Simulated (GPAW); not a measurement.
# A GW run on MoS2 in GPAW, with inputs changed

What do changed inputs do to GW on MoS2?

Main program and level: GPAW 26.7.0; PBE and many-body steps on it, plane waves.

The database entry behind the starting cell differs from later determinations by our own check (about 0.3 % long), so it need not match the best structure at ambient conditions.

### 1. Set-up

The cell holds 3 atoms: 1 Mo and 2 S. Cell: a = 3.169 Å, b = 3.169 Å, c = 14.100 Å, α = 90.0°, β = 90.0°, γ = 120.0°. It derives from MoS2. Vacuum lies along c.

Structure file:

```
Mo S
1.0
     3.16900    0.00000    0.00000
    -1.58450    2.74443    0.00000
     0.00000    0.00000   14.10000
Mo S
1 2
Direct
  0.66667 0.33333 0.50000
  0.33333 0.66667 0.38900
  0.33333 0.66667 0.61100
```

### 2. Base

This step: GPAW 26.7.0; G0W0 on PBE, plane waves, PAW.

G0W0 replaces the xc potential by the self-energy, built once from these orbitals. Only a window of levels is corrected, while the sums run over the empty bands that the input names.

Contents of run.py:

```python
import json
import numpy as np
from gpaw.mpi import world
from gpaw.response.g0w0 import G0W0

gw = G0W0('full.gpw',
    filename='gw',
    kpts=[0, 9],
    bands=(11, 15),
    ecut=24,
    nbands=32,
    truncation='2D',
    integrate_gamma='sphere',
    q0_correction=True,
    frequencies={'type': 'nonlinear', 'domega0': 0.15, 'omega2': 15.0},
    eta=0.1,
    nblocksmax=True)
gw.calculate()
res = {mode: {k: v for k, v in r.items() if k != 'sigma_eskwn'}
       for mode, r in gw.all_results.items()}

if world.rank == 0:
    with open('result.json', 'w') as f:
        json.dump(res, f, default=lambda x: x.tolist())
```

On the command line:

```
$ mpirun -n 4 gpaw python run.py
```

Numbers of over 12 decimals in the logs are rounded to 6 here.

Output:

```text
Using integrator: PointIntegrator
NonLinearFrequencyDescriptor(from 0.000 to 78.187 eV, 166 points)
Nonperiodic BCs:  [False False  True]
Using integrator: PointIntegrator
NonLinearFrequencyDescriptor(from 0.000 to 78.187 eV, 166 points)
Nonperiodic BCs:  [False False  True]
Applying analytical 2D correction to W:
    Evaluating Gamma point contribution to W on a 15x15x1 grid
  ___  _ _ _
 |   || | | |
 | | || | | |
 |__ ||_____|
 |___|

BZ k-points: Symmetries present (total): 12

  [... matrices ...]
144 k-points: 12 x 12 x 1 Monkhorst-Pack grid + [1/24,1/24,0.000000]
19 k-points in the irreducible part of the Brillouin zone
       k-points in crystal coordinates                weights
   0:    -0.00000000   -0.00000000    0.00000000          1/144
   1:     0.08333333   -0.00000000    0.00000000          6/144
   2:     0.16666667   -0.08333333    0.00000000          6/144
   3:     0.16666667   -0.00000000    0.00000000          6/144
   4:     0.25000000   -0.08333333    0.00000000         12/144
   5:     0.25000000   -0.00000000    0.00000000          6/144
   6:     0.33333333   -0.16666667    0.00000000          6/144
   7:     0.33333333   -0.08333333    0.00000000         12/144
   8:     0.33333333   -0.00000000    0.00000000          6/144
   9:     0.33333333    0.33333333    0.00000000          2/144
          ...
  18:     0.50000000    0.50000000    0.00000000          3/144

Distributing spins, k-points and bands (1 x 2 x 4) over 1 process
Number of blocks: 4

Quasi particle states:
k-points (IBZ indices): [0, 9]
Band range: (11, 15)
  [... matrices ...]
Computational parameters:
Plane wave cut-off: 24 eV
Number of bands: 32
Coulomb cutoff: 2D
Broadening: 0.1 eV

fxc modes: GW
Kernel: RPA
Using full-frequency real axis integration
Summing all q:

Calculating screened Coulomb potential
2D Coulomb truncation
NonLinearFrequencyDescriptor(from 0.000 to 78.187 eV, 166 points)
Removing empty qpoint cache files...

Calculating chi0 body with:
    Ground state adapter containing:
    Number of spins: 1
    Number of kpoints: 144
    Number of irreducible kpoints: 19
    Number of completely occupied states: 13
    Number of partially occupied states: 13
    Occupied states memory: 3.5546875 M / cpu

    Linear response parametrization:
    q_c: [-2.0816681711721685e-17, -2.0816681711721685e-17, 0.0]
    Number of frequency points: 166
    Planewave cutoff: 24.0
    Number of bands: 32
    Number of planewaves: 41
    Broadening (eta): 0.1
    comm.size: 4
    kncomm.size: 1
    blockcomm.size: 4

    Memory estimate of potentially large arrays:
        chi0_wGG: 1.064476 M / cpu
Integrating chi0 body.

Symmetries of q_c:
    Direct symmetries (Uq -> q): 12
    Indirect symmetries (TUq -> q): 12
In total 24 allowed symmetries.

  [... matrices ...]
19 groups of equivalent kpoints. 86.805556% reduction.

Integral kind: spectral function
Integrating chi0 head and wings.

Symmetries of q_c:
    Direct symmetries (Uq -> q): 12
    Indirect symmetries (TUq -> q): 12
In total 24 allowed symmetries.

  [... matrices ...]
19 groups of equivalent kpoints. 86.805556% reduction.

Integral kind: spectral function wings

Calculating chi0 body with:
    Ground state adapter containing:
    Number of spins: 1
    Number of kpoints: 144
    Number of irreducible kpoints: 19
    Number of completely occupied states: 13
    Number of partially occupied states: 13
[... the further q-points ...]

Results:
f:      Occupation numbers
eps:     KS-eigenvalues [eV]
vxc:     KS vxc [eV]
exx:     Exact exchange [eV]
sigma:   Self-energies [eV]
dsigma:  Self-energy derivatives
Z:       Renormalization factors
qp:      QP-energies [eV]

k-point 0 (0): (-0.000, -0.000, 0.000)                GW
band       f     eps     vxc     exx   sigma  dsigma       Z      qp
                                                                   GW
  11   1.000  -1.519 -18.616 -20.189   2.517  -0.352   0.740  -0.820
  12   1.000  -0.106 -17.673 -18.636   1.875  -0.355   0.738   0.568
  13   0.000   2.726 -18.510 -13.743  -2.334  -0.348   0.742   4.531
  14   0.000   2.726 -18.510 -13.743  -2.334  -0.348   0.742   4.531

k-point 1 (9): (0.333, 0.333, 0.000)                GW
band       f     eps     vxc     exx   sigma  dsigma       Z      qp
                                                                   GW
  11   1.000  -2.218 -16.851 -19.865   3.429  -0.423   0.703  -1.926
  12   1.000  -0.075 -18.918 -19.228   1.529  -0.345   0.744   0.832
  13   0.000   1.634 -20.630 -16.291  -1.839  -0.360   0.735   3.473
  14   0.000   2.973 -17.927 -12.746  -2.802  -0.356   0.738   4.728
```

It took 66 s on 4 MPI ranks of Arm Neoverse V2, shared host; peak memory 2.1 GiB.

This step gave:

- G0W0 gap on the points computed: 2.641 eV
- least direct G0W0 gap on the computed points: 2.641 eV
- Z at the valence top: 0.7436
- Z at the conduction bottom: 0.7352
- starting gap on the mesh: 1.709 eV
- k of the valence top: 0.3333, 0.3333, 0
- k of the conduction bottom: 0.3333, 0.3333, 0

The gap on the mesh goes from 1.71 eV to 2.64 eV, a correction of +0.93 eV.

### 3. More bands than the file holds

Edit run.py of step 2 so:

```diff
@@ -9,4 +9,4 @@
     bands=(11, 15),
-    ecut=24,
-    nbands=32,
+    ecut=32,
+    nbands=627,
     truncation='2D',
```

On the command line:

```
$ mpirun -n 4 gpaw python run.py
```

Output:

```text

--- the script ended with ---
AssertionError: (627, 209)
```

Elapsed: 12 s, on 4 MPI ranks; peak memory 0.76 GiB.

The run stopped with an error after 12 s.

The fault put into this input: more bands than the file holds.

### 4. The runs together

Times are wall times on 4 MPI ranks of Arm Neoverse V2, shared host, good to a factor of about two.

```csv
run,mesh,bands,screening cutoff (eV),DFT gap (eV),gap on the mesh (eV),direct (eV),time
base,12×12×1,32,24,1.709,2.641,2.641,66 s
```

### 5. What came out

- base: 2.641 eV
- known limits: not at the basis limit; no spin-orbit coupling

**Reading.** Bands and cutoff are finite, so the gap is not at the basis limit. The miss can reach some tenths of an eV and take either sign; the mesh is an error of its own. These stock PAW sets were not made for GW. In the G0W0 run levels were corrected at 2 k points alone, so a gap called «on the mesh» is the least over those, and an edge elsewhere would be missed. Mesh or cutoff lie under what a gap needs, so these runs test behaviour and cost; their gaps are not to be quoted. The many-body steps are scalar-relativistic: spin-orbit coupling is not in them.

[Paths, hosts, dates, memory and timing lines, banners, echoed tables and standing remarks are left out of the program output.]

[Logs are printed without paths, hosts, clocks, repeated set-up lines and the standing remarks that a program may print on its own settings, such as how far it seeks lower states.]

[Runs of the session that timed out or met a known fault of the program may be left out.]

[Hosts, paths, dates, database ids (printed as entryN), source tags and the programs' standing remarks are cut or masked in the printed files.]
